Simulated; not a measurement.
# Th2TeN2: band edges against volume, part 2 of 3

Aim: follow the gap, extrema and masses of Th2TeN2 with volume.

DFT PBEsol, scalar-relativistic, plane waves, PAW.

So far, gap on the ground-state mesh (eV): step 2 (run at the given cell) 1.57; step 3 (curvature at the band edges) 1.57.

### Step 4. Another volume, V/V0 1.05

The geometry is relaxed under the constraints or the target pressure that the input names.

The next volume of the series.

The cell differs from the one that the last finished run ended in (a 7.122 → 7.239 Å, b 7.122 → 7.239 Å, c 7.122 → 7.239 Å).

File input.yaml:

```yaml
crystal:
  lattice:
    - [-2.0805125226, 2.0805125226, 6.6136910938]
    - [2.0805125226, -2.0805125226, 6.6136910938]
    - [2.0805125226, 2.0805125226, -6.6136910938]
  atoms:
    - { symbol: Th, position: [0.3368163338, 0.3368163338, 0.0] }
    - { symbol: Th, position: [0.6631836662, 0.6631836662, 0.0] }
    - { symbol: Te, position: [0.0, 0.0, 0.0] }
    - { symbol: "N", position: [0.25, 0.75, 0.5] }
    - { symbol: "N", position: [0.75, 0.25, 0.5] }
kpoints:
  mp_grid: { grid: [10, 10, 10] }
hamiltonian:
  xc: pbesol
scf:
  occupations: { method: gaussian, width: 0.02 }
output:
  forces: true
  stress: true
  eigenvalues: true
relax:
  adjacent_minimum: "off"
  f_tol: 0.001
  max_steps: 60
  cell: { stress_tol: 0.02, fix: [volume] }
```

Started as:

```
dft run input.yaml --threads 4 --pin off --max-ram 9216MiB --backend cpu --events-out ev --progress --plain --runs-dir out
```

Numbers of over 12 decimals in the logs are rounded to 6 here.

Log:

```text
[...]
Crystal: 5 atoms, lattice volume = 114.510 Å³
Basis set: ecut = 420 eV, 2211 PW (Γ), FFT grids on a1+a3, a2+a3, a3, exchange–correlation on 60×60×100 points (8 copies of the dense FFT grid, shifted against one another)
Bands: 30, of which v1, the nominal top of the filled ones, is band 25 counted from 1 (24 counted from 0)
Symmetry: 16 space group operations
[...]
cell:  # Å, volume = 114.5103 Å³
    - [-2.063850, 2.063850, 6.720912]
    - [2.063850, -2.063850, 6.720912]
    - [2.063850, 2.063850, -6.720912]
  atoms:
    - { symbol: Th, position: [0.334195, 0.334195, 0] }
    - { symbol: Th, position: [0.665805, 0.665805, 0] }
    - { symbol: Te, position: [1.0491711520080051e-19, 1.0491711520080054e-19, 0] }
    - { symbol: N, position: [0.250000, 0.750000, 0.500000] }
    - { symbol: N, position: [0.750000, 0.250000, 0.500000] }
[key lines of the parts left out:]
SCF converged after 4 iterations
Free energy (F): -33779.945235 eV
Fermi energy:    12.313682 eV
P = ⅓ Tr σ = -5.1922 GPa (-51.922 kbar)
```

The job ended after 57 s (4 threads of Arm Neoverse V2, shared host; peak memory 0.66 GiB).

The steps of the relaxation:

| step | energy less that of the first step (eV) | largest force component (eV/Å) | pressure (GPa) | volume (Å³) |
| --- | --- | --- | --- | --- |
| 1 | 0.0000 | 0.8853 | -7.47 | 114.51 |
| 2 | 0.3314 | 3.1512 | 2.22 | 114.51 |
| 3 | -0.0441 | 0.1254 | -5.51 | 114.51 |
| 4 | -0.0448 | 0.0138 | -5.19 | 114.51 |
| 5 | -0.0448 | 0.0009 | -5.21 | 114.51 |
| 6* | -0.0451 | 0.0009 | -5.20 | 114.51 |
| 7 | -0.0451 | 0.0000 | -5.19 | 114.51 |
| 8* | -0.0451 | 0.0000 | -5.19 | 114.51 |

Relaxation steps marked * repeat the geometry before them on a plane-wave basis chosen anew for their cell, so energy and pressure can jump there. Relaxation step 2 was tried and not accepted.

The run keeps the 16 symmetry operations that it works with, so distortions that break them were not tested.

| conventional cell, symmetrised | before | after | change |
| --- | --- | --- | --- |
| a (Å) | 4.161 | 4.128 | -0.8 % |
| b (Å) | 4.161 | 4.128 | -0.8 % |
| c (Å) | 13.227 | 13.442 | +1.6 % |
| volume (Å³/atom) | 22.90 | 22.90 | +0.0 % |

The atoms that moved most (Å, as changes of fractional coordinates times the final cell):

| atom | dx | dy | dz | length |
| --- | --- | --- | --- | --- |
| Th1 | 0.000 | 0.000 | -0.035 | 0.035 |
| Th2 | 0.000 | 0.000 | 0.035 | 0.035 |

Final coordinates:

```xyz
5
Lattice="-2.0639 2.0639 6.7209 2.0639 -2.0639 6.7209 2.0639 2.0639 -6.7209" Properties=species:S:1:pos:R:3 pbc="T T T"
Th    0.0000    0.0000    4.4922
Th    0.0000    0.0000    8.9496
Te    0.0000    0.0000    0.0000
N     2.0639    0.0000    3.3605
N     0.0000    2.0639    3.3605
```

The relaxation ends with a largest force component of 1.9e-5 eV/Å.

### Step 5. Band mesh and path, V/V0 1.05

Transport needs the bands over the whole zone. They are solved at fixed density on 12×12×12 points, with empty bands.

File input.yaml:

```yaml
crystal:
  lattice:
    - [-2.0638502062, 2.0638502062, 6.7209123017]
    - [2.0638502062, -2.0638502062, 6.7209123017]
    - [2.0638502062, 2.0638502062, -6.7209123017]
  atoms:
    - { symbol: Th, position: [0.3341947051, 0.3341947051, 0.0] }
    - { symbol: Th, position: [0.6658052949, 0.6658052949, 0.0] }
    - { symbol: Te, position: [0.0, 0.0, 0.0] }
    - { symbol: "N", position: [0.25, 0.75, 0.5] }
    - { symbol: "N", position: [0.75, 0.25, 0.5] }
kpoints:
  mp_grid: { grid: [10, 10, 10] }
  band_path:
    path:
      - [[0.0, 0.0, 0.0], [0.0, 0.0, 0.5], [0.25, 0.25, 0.25], [0.0, 0.5, 0.0], [0.0, 0.0, 0.0], [0.5, 0.5, -0.5], [0.27357436, 0.72642564, -0.27357436]]
      - [[-0.27357436, 0.27357436, 0.27357436], [0.0, 0.0, 0.0]]
      - [[0.0, 0.0, 0.5], [-0.04714872, 0.04714872, 0.5]]
      - [[0.5, 0.5, -0.04714872], [0.5, 0.5, -0.5]]
    npoints: 8
hamiltonian:
  xc: pbesol
scf:
  occupations: { method: gaussian, width: 0.01 }
  n_extra_bands: 11
output:
  eigenvalues: true
  boltztrap: { nscf_kmesh: [12, 12, 12] }
checkpoint:
  read: start.run
  write: ck
  compress: false
  write_wavefunctions: false
  write_every: 100000
```

Log:

```text
[...]
Crystal: 5 atoms, lattice volume = 114.510 Å³
Basis set: ecut = 420 eV, 2227 PW (Γ), FFT grids on a1+a3, a2+a3, a3
Bands: 36, of which v1, the nominal top of the filled ones, is band 25 counted from 1 (24 counted from 0)
Symmetry: 16 space group operations
[...]
k-points: 102 of 1000
[...]
SCF iter   2: F=-33779.945239 eV  HF=-33779.945239 eV  |F-HF|=1.02e-10  |Δ(HF+E_count)|=   1.46e-7  Δρ=3.14e-7  dr2=1.07e-10  ethr=1.00e-12  ⟨swp⟩=7.9  Hψ=15873  notcnv=0
SCF 1 converged in 2 iterations: F = -33779.945239 eV  dr2 = 1.07e-10
[...]
SCF converged after 2 iterations
Free energy (F): -33779.945239 eV
[...]
Internal energy: -33779.945239 eV  (E = F + TS)
E sigma→0 (E₀):  -33779.945239 eV
Fermi energy:    12.313621 eV
[...]
--- Band table (eV; the first three rows and the last of 102) ---
  k-point 0: bands = [... 21 lower, 9.6064, 10.6138, 11.4900, 11.4900, 13.1372, 13.9889, 14.0015, 14.0150, ... 7 higher]
  k-point 1: bands = [... 21 lower, 9.7339, 10.5992, 10.8027, 11.1600, 13.3705, 14.0455, 14.1948, 14.3592, ... 7 higher]
  k-point 2: bands = [... 21 lower, 9.7989, 9.9196, 10.4019, 10.7658, 13.6316, 14.1822, 14.1951, 14.2862, ... 7 higher]
  k-point 101: bands = [... 21 lower, 9.9297, 9.9297, 11.1763, 11.1763, 13.2322, 13.2967, 14.0017, 14.5844, ... 7 higher]
```

It took 14 s on 4 threads; peak memory 0.63 GiB.

Electronic bands along the path, in eV, zero at the Fermi level of the run; v1 is the highest filled band, c1 the lowest empty one:

| point | v4 | v3 | v2 | v1 | c1 | c2 | c3 | c4 |
| --- | --- | --- | --- | --- | --- | --- | --- | --- |
| Γ | -2.71 | -1.70 | -0.82 | -0.82 | 0.82 | 1.68 | 1.69 | 1.70 |
| halfway | -2.65 | -2.64 | -2.03 | -1.58 | 1.23 | 1.86 | 1.92 | 1.98 |
| X | -2.67 | -2.05 | -1.96 | -1.94 | 1.01 | 1.51 | 1.60 | 2.12 |
| halfway | -2.67 | -2.08 | -1.95 | -1.95 | 1.01 | 1.55 | 1.59 | 1.88 |
| P | -2.67 | -2.11 | -1.95 | -1.95 | 1.01 | 1.58 | 1.68 | 1.68 |
| halfway | -2.43 | -2.39 | -2.18 | -1.95 | 1.12 | 1.75 | 1.82 | 2.00 |
| N | -2.95 | -2.52 | -2.36 | -1.06 | 1.43 | 1.71 | 1.90 | 2.13 |
| halfway | -2.89 | -2.36 | -1.71 | -0.90 | 1.25 | 1.63 | 2.06 | 2.20 |
| Γ | -2.71 | -1.70 | -0.82 | -0.82 | 0.82 | 1.68 | 1.69 | 1.70 |
| halfway | -2.55 | -2.41 | -0.97 | -0.97 | 0.93 | 1.20 | 1.69 | 2.12 |
| M | -2.38 | -2.38 | -1.14 | -1.14 | 0.92 | 0.98 | 1.69 | 2.27 |
| halfway | -2.84 | -2.76 | -1.54 | -1.22 | 1.37 | 2.06 | 2.12 | 2.13 |
| S | -2.90 | -2.63 | -2.28 | -1.12 | 1.67 | 1.68 | 1.88 | 2.25 |
| jump to S0 | -2.90 | -2.63 | -2.28 | -1.12 | 1.67 | 1.68 | 1.88 | 2.25 |
| halfway | -3.03 | -2.16 | -1.84 | -0.85 | 1.28 | 1.59 | 2.02 | 2.22 |
| Γ | -2.71 | -1.70 | -0.82 | -0.82 | 0.82 | 1.68 | 1.69 | 1.70 |
| jump to X | -2.67 | -2.05 | -1.96 | -1.94 | 1.01 | 1.51 | 1.60 | 2.12 |
| halfway | -2.67 | -2.04 | -1.97 | -1.93 | 1.00 | 1.51 | 1.60 | 2.12 |
| R | -2.64 | -2.03 | -2.01 | -1.88 | 0.98 | 1.51 | 1.61 | 2.11 |
| jump to G | -2.64 | -2.03 | -2.01 | -1.88 | 0.98 | 1.51 | 1.61 | 2.11 |
| halfway | -2.24 | -2.03 | -1.81 | -1.68 | 1.54 | 1.99 | 2.10 | 2.14 |
| M | -2.38 | -2.38 | -1.14 | -1.14 | 0.92 | 0.98 | 1.69 | 2.27 |

The path shows a direct gap of 1.65 eV (valence top at Γ, conduction bottom at Γ).

### Step 6. Effective masses, V/V0 1.05

input.yaml, the sections that differ from step 5:

```yaml
kpoints:
  mp_grid: { grid: [10, 10, 10] }
output:
  eigenvalues: true
  eigenstates:
    kpoints:
      - [0.0, 0.0, 0.0]
      - [-0.002627776, 0.002627776, 0.002627776]
      - [0.002627776, -0.002627776, 0.002627776]
      - [0.008557331, 0.008557331, -0.008557331]
      - [0.0, 0.0, 0.003716236]
      - [-0.003716236, 0.003716236, 0.0]
      - [0.004192829, 0.007909065, -0.004192829]
      - [-0.007909065, -0.004192829, 0.007909065]
      [... 204 more points cut here ...]
# crystal, hamiltonian, scf, checkpoint: as in step 5
```

Log:

```text
[...]
Crystal: 5 atoms, lattice volume = 114.510 Å³
Basis set: ecut = 420 eV, 2227 PW (Γ), FFT grids on a1+a3, a2+a3, a3
Bands: 36, of which v1, the nominal top of the filled ones, is band 25 counted from 1 (24 counted from 0)
Symmetry: 16 space group operations
[...]
k-points: 102 of 1000
[...]
--- Band table (eV; the first three rows and the last of 102) ---
  k-point 0: bands = [... 21 lower, 9.6064, 10.6138, 11.4900, 11.4900, 13.1372, 13.9889, 14.0015, 14.0150, ... 7 higher]
  k-point 1: bands = [... 21 lower, 9.7339, 10.5992, 10.8027, 11.1600, 13.3705, 14.0455, 14.1948, 14.3592, ... 7 higher]
  k-point 2: bands = [... 21 lower, 9.7989, 9.9196, 10.4019, 10.7658, 13.6316, 14.1822, 14.1951, 14.2862, ... 7 higher]
  k-point 101: bands = [... 21 lower, 9.9297, 9.9297, 11.1763, 11.1763, 13.2322, 13.2967, 14.0017, 14.5844, ... 7 higher]
[key lines of the parts left out:]
SCF converged after 2 iterations
Free energy (F): -33779.945239 eV
Fermi energy:    12.313621 eV
```

Elapsed: 14 s, on 4 threads; peak memory 0.68 GiB; 55 s of CPU time.

Principal masses from central differences at 0.008 and 0.03 1/Å; none where several bands meet, where no mass tensor could be fitted or where the gap at the point is too small for a parabola. Band extrema:

| band | point | k1 | k2 | k3 | valleys in the zone | degeneracy | E - E_VBM (eV) | direct gap there (eV) | m1 (m_e) | m2 (m_e) | m3 (m_e) | DOS mass of one valley (m_e) | conductivity mass (m_e) | non-parabolicity (1/eV) |
| --- | --- | --- | --- | --- | --- | --- | --- | --- | --- | --- | --- | --- | --- | --- |
| conduction | Γ | 0 | 0 | 0 | 1 | 1 | 1.647 | 1.647 | 0.473 | 0.473 | 0.645 | 0.525 | 0.519 | - |
| conduction | (0.13,0.87,-0.5) | 0.1281 | -0.1286 | -0.4997 | 4 | 1 | 1.712 | 2.587 | 0.62 | 1.38 | 2.45 | 1.28 | 1.09 | - |
| conduction | M | -0.5 | -0.5 | -0.5 | 1 | 1 | 1.742 | 2.056 | 0.182 | 0.182 | 5.43 | 0.564 | 0.268 | - |
| valence | Γ | 0 | 0 | 0 | 1 | 2 | 0 | 1.647 | - | - | - | - | - | - |

At V/V0 = 1.05 the gap is 1.65 eV, from Γ to Γ, against 1.57 eV (Γ to Γ) at 1.

### Step 7. Another volume, V/V0 1.025

The next volume of the series.

The cell differs from the one that the last finished run ended in (a 7.327 → 7.181 Å, b 7.327 → 7.181 Å, c 7.327 → 7.181 Å, α 147.3 → 146.6°, β 147.3 → 146.6°, γ 46.9 → 48.0°).

File input.yaml:

```yaml
crystal:
  lattice:
    - [-2.0638677093, 2.0638677093, 6.5607792983]
    - [2.0638677093, -2.0638677093, 6.5607792983]
    - [2.0638677093, 2.0638677093, -6.5607792983]
  atoms:
    - { symbol: Th, position: [0.3368163338, 0.3368163338, 0.0] }
    - { symbol: Th, position: [0.6631836662, 0.6631836662, 0.0] }
    - { symbol: Te, position: [0.0, 0.0, 0.0] }
    - { symbol: "N", position: [0.25, 0.75, 0.5] }
    - { symbol: "N", position: [0.75, 0.25, 0.5] }
kpoints:
  mp_grid: { grid: [10, 10, 10] }
hamiltonian:
  xc: pbesol
scf:
  occupations: { method: gaussian, width: 0.02 }
output:
  forces: true
  stress: true
  eigenvalues: true
  write_density: true
  write_potential: true
  elf: true
  volumetric_format: npy
relax:
  adjacent_minimum: "off"
  f_tol: 0.001
  max_steps: 60
  cell: { stress_tol: 0.02, fix: [volume] }
```

Log:

```text
[...]
Crystal: 5 atoms, lattice volume = 111.784 Å³
Basis set: ecut = 420 eV, 2177 PW (Γ), FFT grids on a1−a2, a2, a1+a3, exchange–correlation on 80×96×60 points (8 copies of the dense FFT grid, shifted against one another)
Bands: 30, of which v1, the nominal top of the filled ones, is band 25 counted from 1 (24 counted from 0)
Symmetry: 16 space group operations
[...]
cell:  # Å, volume = 111.7839 Å³
    - [-2.052534, 2.052534, 6.633436]
    - [2.052534, -2.052534, 6.633436]
    - [2.052534, 2.052534, -6.633436]
  atoms:
    - { symbol: Th, position: [0.335503, 0.335503, 0] }
    - { symbol: Th, position: [0.664497, 0.664497, 0] }
    - { symbol: Te, position: [0, 0, 0] }
    - { symbol: N, position: [0.25, 0.75, 0.5] }
    - { symbol: N, position: [0.75, 0.25, 0.5] }
[key lines of the parts left out:]
SCF converged after 4 iterations
Free energy (F): -33780.020890 eV
Fermi energy:    12.646366 eV
P = ⅓ Tr σ = -3.6696 GPa (-36.696 kbar)
```

The job ended after 71 s (4 threads; peak memory 0.66 GiB).

The steps of the relaxation:

| step | energy less that of the first step (eV) | largest force component (eV/Å) | pressure (GPa) | volume (Å³) |
| --- | --- | --- | --- | --- |
| 1 | 0.0000 | 0.4637 | -4.97 | 111.78 |
| 2 | 0.0733 | 1.5281 | -0.17 | 111.78 |
| 3 | -0.0140 | 0.0619 | -3.87 | 111.78 |
| 4 | -0.0144 | 0.0025 | -3.68 | 111.78 |
| 5 | -0.0144 | 0.0015 | -3.68 | 111.78 |
| 6 | -0.0144 | 0.0000 | -3.68 | 111.78 |
| 7* | -0.0145 | 0.0000 | -3.68 | 111.78 |
| 8 | -0.0145 | 0.0000 | -3.67 | 111.78 |
| 9* | -0.0145 | 0.0000 | -3.67 | 111.78 |

Relaxation steps marked * repeat the geometry before them on a plane-wave basis chosen anew for their cell, so energy and pressure can jump there. Relaxation step 2 was tried and not accepted.

Forces are held to the 16 operations that the run works with; a distortion that breaks them can't arise in this run.

| conventional cell, symmetrised | before | after | change |
| --- | --- | --- | --- |
| a (Å) | 4.128 | 4.105 | -0.5 % |
| b (Å) | 4.128 | 4.105 | -0.5 % |
| c (Å) | 13.122 | 13.267 | +1.1 % |
| volume (Å³/atom) | 22.36 | 22.36 | -0.0 % |

The atoms that moved most (Å, as changes of fractional coordinates times the final cell):

| atom | dx | dy | dz | length |
| --- | --- | --- | --- | --- |
| Th2 | 0.000 | 0.000 | 0.017 | 0.017 |
| Th1 | 0.000 | 0.000 | -0.017 | 0.017 |

The relaxed structure:

```cif
data_structure
_symmetry_space_group_name_H-M 'P 1'
_symmetry_Int_Tables_number 1
_cell_length_a 7.2407
_cell_length_b 7.2407
_cell_length_c 7.2407
_cell_angle_alpha 147.065
_cell_angle_beta 147.065
_cell_angle_gamma 47.267
_cell_volume 111.78
loop_
_atom_site_label
_atom_site_type_symbol
_atom_site_fract_x
_atom_site_fract_y
_atom_site_fract_z
_atom_site_occupancy
Th1 Th 0.33550 0.33550 0.00000 1
Th2 Th 0.66450 0.66450 0.00000 1
Te3 Te 0.00000 0.00000 0.00000 1
N4 N 0.25000 0.75000 0.50000 1
N5 N 0.75000 0.25000 0.50000 1
```

The relaxation ends with a largest force component of 2.0e-5 eV/Å.

### Step 8. Bands over the whole zone, V/V0 1.025

File input.yaml:

```yaml
crystal:
  lattice:
    - [-2.0525336853, 2.0525336853, 6.6334361689]
    - [2.0525336853, -2.0525336853, 6.6334361689]
    - [2.0525336853, 2.0525336853, -6.6334361689]
  atoms:
    - { symbol: Th, position: [0.3355027839, 0.3355027839, 0.0] }
    - { symbol: Th, position: [0.6644972161, 0.6644972161, 0.0] }
    - { symbol: Te, position: [0.0, 0.0, 0.0] }
    - { symbol: "N", position: [0.25, 0.75, 0.5] }
    - { symbol: "N", position: [0.75, 0.25, 0.5] }
kpoints:
  mp_grid: { grid: [10, 10, 10] }
  band_path:
    path:
      - [[0.0, 0.0, 0.0], [0.0, 0.0, 0.5], [0.25, 0.25, 0.25], [0.0, 0.5, 0.0], [0.0, 0.0, 0.0], [0.5, 0.5, -0.5], [0.27393555, 0.72606445, -0.27393555]]
      - [[-0.27393555, 0.27393555, 0.27393555], [0.0, 0.0, 0.0]]
      - [[0.0, 0.0, 0.5], [-0.04787111, 0.04787111, 0.5]]
      - [[0.5, 0.5, -0.04787111], [0.5, 0.5, -0.5]]
    npoints: 8
hamiltonian:
  xc: pbesol
scf:
  occupations: { method: gaussian, width: 0.01 }
  n_extra_bands: 11
output:
  eigenvalues: true
  boltztrap: { nscf_kmesh: [12, 12, 12] }
checkpoint:
  read: start.run
  write: ck
  compress: false
  write_wavefunctions: false
  write_every: 100000
```

Log:

```text
[...]
Warning: checkpoint.read: basis.fft_grid_basis: the saved state records [[1, -1, 0], [0, 1, 0], [1, 0, 1]]; without it this run's FFT boxes would lie on [[1, 0, 1], [0, 1, 1], [0, 0, 1]]; this run lays them on the saved basis, on which the saved density and orbitals are stored
[...]
Crystal: 5 atoms, lattice volume = 111.784 Å³
Basis set: ecut = 420 eV, 2179 PW (Γ), FFT grids on a1−a2, a2, a1+a3
[...]
--- Band table (eV; the first three rows and the last of 102) ---
  k-point 0: bands = [... 21 lower, 9.9369, 11.0106, 11.8417, 11.8417, 13.4509, 14.3479, 14.3817, 14.4460, ... 7 higher]
  k-point 1: bands = [... 21 lower, 10.0554, 10.9886, 11.1360, 11.5111, 13.7023, 14.4433, 14.6438, 14.7246, ... 7 higher]
  k-point 2: bands = [... 21 lower, 10.0835, 10.2078, 10.7651, 11.1516, 13.9665, 14.5829, 14.5933, 14.7059, ... 7 higher]
  k-point 101: bands = [... 21 lower, 10.3165, 10.3165, 11.4867, 11.4867, 13.5616, 13.5992, 14.4463, 15.0012, ... 7 higher]
[key lines of the parts left out:]
SCF converged after 2 iterations
Free energy (F): -33780.020893 eV
Fermi energy:    12.646304 eV
```

Elapsed: 15 s, on 4 threads; peak memory 0.63 GiB.

### Step 9. Curvature at the band edges, V/V0 1.025

input.yaml, the sections that differ from step 8:

```yaml
kpoints:
  mp_grid: { grid: [10, 10, 10] }
output:
  eigenvalues: true
  eigenstates:
    kpoints:
      - [0.0, 0.0, 0.0]
      - [-0.002613367, 0.002613367, 0.002613367]
      - [0.002613367, -0.002613367, 0.002613367]
      - [0.008445953, 0.008445953, -0.008445953]
      - [0.0, 0.0, 0.003695859]
      - [-0.003695859, 0.003695859, 0.0]
      - [0.004124261, 0.00782012, -0.004124261]
      - [-0.00782012, -0.004124261, 0.00782012]
      [... 204 more points cut here ...]
# crystal, hamiltonian, scf, checkpoint: as in step 8
```

Log:

```text
[...]
Crystal: 5 atoms, lattice volume = 111.784 Å³
Basis set: ecut = 420 eV, 2179 PW (Γ), FFT grids on a1−a2, a2, a1+a3
Bands: 36, of which v1, the nominal top of the filled ones, is band 25 counted from 1 (24 counted from 0)
Symmetry: 16 space group operations
[...]
k-points: 102 of 1000
[...]
--- Band table (eV; the first three rows and the last of 102) ---
  k-point 0: bands = [... 21 lower, 9.9369, 11.0106, 11.8417, 11.8417, 13.4509, 14.3479, 14.3817, 14.4460, ... 7 higher]
  k-point 1: bands = [... 21 lower, 10.0554, 10.9886, 11.1360, 11.5111, 13.7023, 14.4433, 14.6438, 14.7246, ... 7 higher]
  k-point 2: bands = [... 21 lower, 10.0835, 10.2078, 10.7651, 11.1516, 13.9665, 14.5829, 14.5933, 14.7059, ... 7 higher]
  k-point 101: bands = [... 21 lower, 10.3165, 10.3165, 11.4867, 11.4867, 13.5616, 13.5992, 14.4463, 15.0012, ... 7 higher]
[key lines of the parts left out:]
SCF converged after 2 iterations
Free energy (F): -33780.020893 eV
Fermi energy:    12.646304 eV
```

The job ended after 15 s (4 threads; peak memory 0.67 GiB).

At V/V0 = 1.025 the gap is 1.61 eV, from Γ to Γ, against 1.65 eV (Γ to Γ) at 1.05.

[end of part 2 of 3]

[Launcher and loader lines and one remark on files are left out of these logs.]

[Logs are printed without paths, hosts, clocks, repeated set-up lines and the standing remarks that a program may print on its own settings, such as how far it seeks lower states.]

[Hosts, paths, dates, database ids (printed as entryN), source tags and the programs' standing remarks are cut or masked in the printed files.]
